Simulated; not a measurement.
## The substitutional impurity S_Se in CdSe (F-43m) at charge 0

Aim: the structure, spin and electronic states of S_Se in CdSe (F-43m) with charge 0. The model is a cell of 54 host atoms with 1 Se taken out and 1 S put in.

Method: plane-wave PAW DFT, r2SCAN; relaxation and single points of a defect supercell.

### 1. Set-up

The cell holds 54 atoms: 27 Cd, 26 Se and 1 S. Cell: a = 13.013 Å, b = 13.013 Å, c = 13.013 Å, α = 60.0°, β = 60.0°, γ = 60.0°. It derives from CdSe (space group F-43m). Nearest the centre at fractional (0.417, 0.417, 0.417): S28 at 0.00 Å, Cd27 at 2.66 Å, Cd45 at 2.66 Å, Cd33 at 2.66 Å, Cd29 at 2.66 Å, Se26 at 4.34 Å, Se24 at 4.34 Å, Se22 at 4.34 Å.

Known beforehand: the electronic dielectric constant, 8.43, and the static one, 12.20, computed on the host (DFPT, PBEsol, on the r2SCAN cell), and a cell off the functional's own equilibrium shifts the ionic part.

The cell's shortest repeat is 13.0 Å.

### 2. Relaxing the atoms, r2SCAN

Random displacements of about 0.05 Å break the site symmetry at the start, so that the relaxation can reach a distorted minimum if there is one. Forces are taken at one point at (¼, ¼, ¼).

File q0.relax/input.yaml:

```yaml
crystal:
  lattice:
    - [0.0, 9.20141056, 9.20141056]
    - [9.20141056, 0.0, 9.20141056]
    - [9.20141056, 9.20141056, 0.0]
  atoms:
    - { symbol: Cd, position: [0.0, 0.0, 0.0] }
    - { symbol: Se, position: [0.08333333, 0.08333333, 0.08333333] }
    - { symbol: Cd, position: [0.0, 0.0, 0.33333333] }
    - { symbol: Se, position: [0.08333333, 0.08333333, 0.41666667] }
    - { symbol: Cd, position: [0.0, 0.0, 0.66666667] }
    - { symbol: Se, position: [0.08333333, 0.08333333, 0.75] }
    - { symbol: Cd, position: [0.0, 0.33333333, 0.0] }
    - { symbol: Se, position: [0.08333333, 0.41666667, 0.08333333] }
    - { symbol: Cd, position: [0.0, 0.33333333, 0.33333333] }
    - { symbol: Se, position: [0.08333333, 0.41666667, 0.41666667] }
    - { symbol: Cd, position: [0.0, 0.33333333, 0.66666667] }
    - { symbol: Se, position: [0.08333333, 0.41666667, 0.75] }
    - { symbol: Cd, position: [0.0, 0.66666667, 0.0] }
    - { symbol: Se, position: [0.08333333, 0.75, 0.08333333] }
    - { symbol: Cd, position: [0.0, 0.66666667, 0.33333333] }
    - { symbol: Se, position: [0.08333333, 0.75, 0.41666667] }
    - { symbol: Cd, position: [0.0, 0.66666667, 0.66666667] }
    - { symbol: Se, position: [0.08333333, 0.75, 0.75] }
    - { symbol: Cd, position: [0.33333333, 0.0, 0.0] }
    - { symbol: Se, position: [0.41666667, 0.08333333, 0.08333333] }
    - { symbol: Cd, position: [0.33333333, 0.0, 0.33333333] }
    - { symbol: Se, position: [0.41666667, 0.08333333, 0.41666667] }
    - { symbol: Cd, position: [0.33333333, 0.0, 0.66666667] }
    - { symbol: Se, position: [0.41666667, 0.08333333, 0.75] }
    - { symbol: Cd, position: [0.33333333, 0.33333333, 0.0] }
    - { symbol: Se, position: [0.41666667, 0.41666667, 0.08333333] }
    - { symbol: Cd, position: [0.33333333, 0.33333333, 0.33333333] }
    - { symbol: S, position: [0.41666667, 0.41666667, 0.41666667] }
    - { symbol: Cd, position: [0.33333333, 0.33333333, 0.66666667] }
    - { symbol: Se, position: [0.41666667, 0.41666667, 0.75] }
    - { symbol: Cd, position: [0.33333333, 0.66666667, 0.0] }
    - { symbol: Se, position: [0.41666667, 0.75, 0.08333333] }
    - { symbol: Cd, position: [0.33333333, 0.66666667, 0.33333333] }
    - { symbol: Se, position: [0.41666667, 0.75, 0.41666667] }
    - { symbol: Cd, position: [0.33333333, 0.66666667, 0.66666667] }
    - { symbol: Se, position: [0.41666667, 0.75, 0.75] }
    - { symbol: Cd, position: [0.66666667, 0.0, 0.0] }
    - { symbol: Se, position: [0.75, 0.08333333, 0.08333333] }
    - { symbol: Cd, position: [0.66666667, 0.0, 0.33333333] }
    - { symbol: Se, position: [0.75, 0.08333333, 0.41666667] }
    - { symbol: Cd, position: [0.66666667, 0.0, 0.66666667] }
    - { symbol: Se, position: [0.75, 0.08333333, 0.75] }
    - { symbol: Cd, position: [0.66666667, 0.33333333, 0.0] }
    - { symbol: Se, position: [0.75, 0.41666667, 0.08333333] }
    - { symbol: Cd, position: [0.66666667, 0.33333333, 0.33333333] }
    - { symbol: Se, position: [0.75, 0.41666667, 0.41666667] }
    - { symbol: Cd, position: [0.66666667, 0.33333333, 0.66666667] }
    - { symbol: Se, position: [0.75, 0.41666667, 0.75] }
    - { symbol: Cd, position: [0.66666667, 0.66666667, 0.0] }
    - { symbol: Se, position: [0.75, 0.75, 0.08333333] }
    - { symbol: Cd, position: [0.66666667, 0.66666667, 0.33333333] }
    - { symbol: Se, position: [0.75, 0.75, 0.41666667] }
    - { symbol: Cd, position: [0.66666667, 0.66666667, 0.66666667] }
    - { symbol: Se, position: [0.75, 0.75, 0.75] }
  host:
    repeats: [3, 3, 3]
    atoms:
      - { symbol: Cd, position: [0.0, 0.0, 0.0] }
      - { symbol: Se, position: [0.25, 0.25, 0.25] }
basis:
  ecutwfc: 500
  xc_grid: 2
hamiltonian:
  xc: r2scan
  pseudopotentials: { kind: paw, paw: { folder: soft_1 } }
kpoints:
  mp_grid: { grid: [1, 1, 1], shift: [0.25, 0.25, 0.25] }
scf:
  occupations: { method: fixed }
  max_iter: 100
output:
  forces: true
  charged_corrections:
    epsilon: 8.43
    static_epsilon: 12.2
    defect_position: [0.416667, 0.416667, 0.416667]
relax:
  f_tol: 0.02
  max_steps: 80
  random_displacement: { amplitude: 0.05, seed: 5053 }
checkpoint:
  write: "../q0.relax.run"
  compress: false
  write_wavefunctions: true
  write_every: 100000
```

On the command line:

```sh
$ dft run input.yaml --threads 32 --pin off --max-ram 56524MiB --backend cuda --events-out ev --progress --plain --runs-dir out --max-vram 78GiB
```

Output:

```text
Engine: dft, aarch64-unknown-linux-gnu
[...]
Pseudopotential: Cd, paw, valence charge 20, recommended cutoff 500 eV (meta_gga), soft_1/Cd.paw
Pseudopotential: Se, paw, valence charge 16, recommended cutoff 500 eV (meta_gga), soft_1/Se.paw
Pseudopotential: S, paw, valence charge 6, recommended cutoff 500 eV (meta_gga), soft_1/S.paw
Functional definition: r2SCAN
[...]
Crystal: 54 atoms, lattice volume = 1558.092 Å³
Basis set: ecut = 500 eV, 39597 PW (Γ), exchange–correlation on 192×192×192 points (8 copies of the dense FFT grid, shifted against one another)
Bands: 578, of which v1, the nominal top of the filled ones, is band 481 counted from 1 (480 counted from 0)
[...]
k-points: 1
[...]
SCF 1 converged in 8 iterations: F = -366618.695228 eV  dr2 = 5.44e-6
[...]
relax step   1: F+E_penalty+E_count = -366618.69522811 eV  Δ(F+E_penalty+E_count) = +0.000e0 eV  max|allowed force component| = 5.391e-1 eV/Å  Δτ_max = 0.0000 Å  (8 SCF iters, dr2 threshold 1.00e-5 eV [...]
[...]
SCF iter   2: F=—  HF=-366618.897943 eV  |F-HF|=—  |Δ(HF+E_count)|=    5.85e0  Δρ=5.00e-3  dr2=1.97e-1  dr2_τ=1.51e-2  ethr=1.66e-4  ⟨swp⟩=3.0  Hψ=982  notcnv=0  defer=95
[...]
SCF iter   7: F=-366618.943382 eV  HF=-366618.943385 eV  |F-HF|=3.49e-6  |Δ(HF+E_count)|=   3.79e-5  Δρ=2.92e-5  dr2=1.41e-5  dr2_τ=6.44e-7  ethr=1.89e-9  ⟨swp⟩=2.0  Hψ=1926  notcnv=0
[...]
relax step   4: F+E_penalty+E_count = -366619.15498275 eV  Δ(F+E_penalty+E_count) = -1.401e-3 eV  max|allowed force component| = 9.734e-3 eV/Å  Δτ_max = 0.0095 Å  (8 SCF iters, accepted)
[...]
SCF 5 converged in 2 iterations: F = -366619.154983 eV  dr2 = 5.61e-10
[...]
SCF converged after 2 iterations
[...]
--- Relaxed structure (4 steps of the walk, 4 accepted, 0 SCFs on fresh bases) ---
[...]
```

It took 7.9 s on 1 × NVIDIA GB200 with 32 threads of Arm Neoverse V2, shared host; peak memory 2.8 GiB; 21 s of CPU time.

The steps of the relaxation:

```csv
step,energy less that of the first step (eV),largest force component (eV/Å)
1,0.0000,0.5391
2,-0.2482,0.4110
3,-0.4584,0.0327
4,-0.4598,0.0097
```

The atoms that moved most (Å, from the sites as typed, ahead of the random displacement, the mean shift of all atoms taken out):

```csv
atom,dx,dy,dz,length
Cd29,-0.050,-0.048,0.051,0.086
Cd27,0.048,0.048,0.052,0.085
Cd33,-0.048,0.047,-0.048,0.082
Cd45,0.049,-0.047,-0.044,0.081
Se34,-0.019,-0.012,-0.016,0.028
Se30,-0.016,-0.016,-0.015,0.027
Se46,-0.012,-0.015,-0.017,0.025
Se12,-0.017,0.005,0.008,0.020
```

The largest force component ends at 0.0097 eV/Å, within the tolerance of 0.02 eV/Å. The energy fell by 0.46 eV, counted from the randomly displaced start.

Neighbours of S28 at the end:

```csv
atom,distance (Å)
Cd27,2.564
Cd29,2.574
Cd33,2.576
Cd45,2.577
Se22,4.315
Se10,4.317
Se34,4.318
Se44,4.318
Se26,4.319
Se16,4.320
Se32,4.320
Se40,4.320
Se46,4.321
Se12,4.321
Se30,4.322
Se24,4.322
```

### 3. Single point on the relaxed structure

Defect states can disperse in a cell of this size, so the energy is taken again at a 2×2×2 shifted mesh, on the relaxed structure. This run also reports how far each state near the gap is spread.

The sampling is now a 2×2×2 shifted mesh.

File q0.point/input.yaml:

```yaml
crystal:
  checkpoint: "../q0.relax.run"
  host: checkpoint
basis:
  ecutwfc: 500
  xc_grid: 2
hamiltonian:
  xc: r2scan
  pseudopotentials: { kind: paw, paw: { folder: soft_1 } }
kpoints:
  mp_grid: { grid: [2, 2, 2], shift: [0.5, 0.5, 0.5] }
scf:
  occupations: { method: fermi_dirac, width: 0.01 }
  max_iter: 100
output:
  forces: true
  eigenvalues: true
  charged_corrections:
    epsilon: 8.43
    static_epsilon: 12.2
    defect_position: [0.416667, 0.416667, 0.416667]
  eigenstates: { localisation: true }
  populations: true
  band_densities: [{ bands: [v1, v1] }, { bands: [c1, c1] }]
  write_density: true
  write_potential: true
  volumetric_format: npy
checkpoint:
  read: "../q0.relax.run"
  write: "../q0.point.run"
  compress: false
  write_wavefunctions: false
  write_every: 100000
```

Output:

```text
crystal.checkpoint: the structure is that of <dir>, a `relax` run, at its step 4: its result, under r2scan at a charge of 0 e; 54 atoms read, 0 with a starting moment; crystal.structure_sha256 for thi [...]
[...]
Crystal: 54 atoms, lattice volume = 1558.092 Å³
Basis set: ecut = 500 eV, 39597 PW (Γ), exchange–correlation on 192×192×192 points (8 copies of the dense FFT grid, shifted against one another)
Bands: 578, of which v1, the nominal top of the filled ones, is band 481 counted from 1 (480 counted from 0)
[...]
SCF iter   2: F=—  HF=-366621.306955 eV  |F-HF|=—  |Δ(HF+E_count)|=   2.24e-3  Δρ=8.20e-4  dr2=1.38e-2  dr2_τ=2.18e-4  ethr=5.72e-6  ⟨swp⟩=2.0  Hψ=3005  notcnv=0
[...]
SCF iter   4: F=—  HF=-366621.297502 eV  |F-HF|=—  |Δ(HF+E_count)|=   1.70e-2  Δρ=8.82e-5  dr2=1.51e-4  dr2_τ=2.90e-6  ethr=9.15e-8  ⟨swp⟩=2.0  Hψ=3804  notcnv=0
SCF iter   5: F=—  HF=-366621.316334 eV  |F-HF|=—  |Δ(HF+E_count)|=   1.88e-2  Δρ=1.83e-5  dr2=7.70e-6  dr2_τ=4.42e-7  ethr=1.57e-8  ⟨swp⟩=2.0  Hψ=3284  notcnv=0
[...]
SCF 1 converged in 7 iterations: F = -366621.316337 eV  dr2 = 3.18e-8
[...]
SCF converged after 7 iterations
[...]
--- Löwdin populations: 54 sites ---
[...]
spilling = 0.004975 (of n_electrons = 962.000000)
--- Band densities, each state counted as filled ---
[...]
```

Run time: 8.7 s. Hardware: 1 × NVIDIA GB200 with 32 threads; peak memory 3.7 GiB; 80 s of CPU time.

Under r2SCAN at a 2×2×2 shifted mesh the largest force component on this structure is 0.03 eV/Å.

States next to the filling edge at the first k-point, on the run's own zero (eigenstates.tsv). The participation number counts the atoms that a state is spread over, of 54; bands count from 0.

```csv
spin,band,energy (eV),occupation,participation,largest share on,share
both,475,6.011,2.00,32.7,Se4,0.06
both,476,6.027,2.00,33.9,Se24,0.04
both,477,6.191,2.00,38.3,Se2,0.04
both,478,6.192,2.00,38.3,Se44,0.04
both,479,6.520,2.00,37.4,Se50,0.03
both,480,6.520,2.00,37.4,Se14,0.03
both,481,8.148,0.00,53.4,Cd29,0.02
both,482,9.282,0.00,52.2,Cd29,0.03
both,483,9.438,0.00,51.2,Cd13,0.03
both,484,9.655,0.00,35.7,Cd27,0.09
both,485,9.690,0.00,44.6,Cd11,0.04
```

Under r2SCAN at the first k-point of a 2×2×2 shifted mesh, the highest filled state is spread over 37 of 54 atoms, and the lowest empty one, 1.63 eV above it, is spread over 53 of 54 atoms.

### 4. Summary of results

```yaml
charge: 0
total_moment: none, the run has no spin polarisation
energy_gained_in_the_first_finished_relaxation_of_this_state_as_set_up: 0.46 eV, from the randomly displaced start
largest_displacement_from_the_ideal_sites: 0.09 Å
neighbours_of_s28: Cd 2.56, Cd 2.57, Cd 2.58, Cd 2.58, Se 4.31, Se 4.32, Se 4.32, Se 4.32, Se 4.32, Se 4.32, Se 4.32, Se 4.32, Se 4.32, Se 4.32 Å
move_of_s28_off_its_site: 0.01 Å
highest_filled_state_at_the_first_k_point: spread over 37 of 54 atoms
lowest_empty_state_at_the_first_k_point: 1.63 eV above it, spread over 53 of 54 atoms
```

**Reading.** At charge 0 the cell relaxes by 0.46 eV from its start (a figure that depends in part on that start) in its first finished relaxation; after the last one (r2SCAN) atoms stand up to 0.09 Å from the ideal sites; at the first k-point the highest filled state is spread over 37 of 54 atoms and the lowest empty one lies 1.63 eV above it. place-levels (r2SCAN) holds charge 0 at 0 μB, and puts (+1/0) at 0.00 eV (with band filling) and (0/−1) at 1.04 eV (with band filling) above the valence top, with a gap of 1.03 eV. The energy fell by 0.460 eV from the randomly displaced start; against the sites as typed, Cd29 ends farthest off, by 0.09 Å, once the mean shift is taken out. Limits: r2SCAN makes the gap too small and tends to spread out bound carriers; spin–orbit coupling, which can matter with heavy atoms, is left out.

[Logs are printed without paths, hosts, clocks, repeated set-up lines and the standing remarks that a program may print on its own settings, such as how far it seeks lower states.]

[Hosts, paths, dates, database ids (printed as entryN), source tags and the programs' standing remarks are cut or masked in the printed files.]

[A defect's name tells the site on which it was built; relaxed atoms can leave that site.]

[For some hosts the program warned that the k-mesh of the response run may be too coarse for force constants and the static dielectric constant; such warnings are not shown here.]
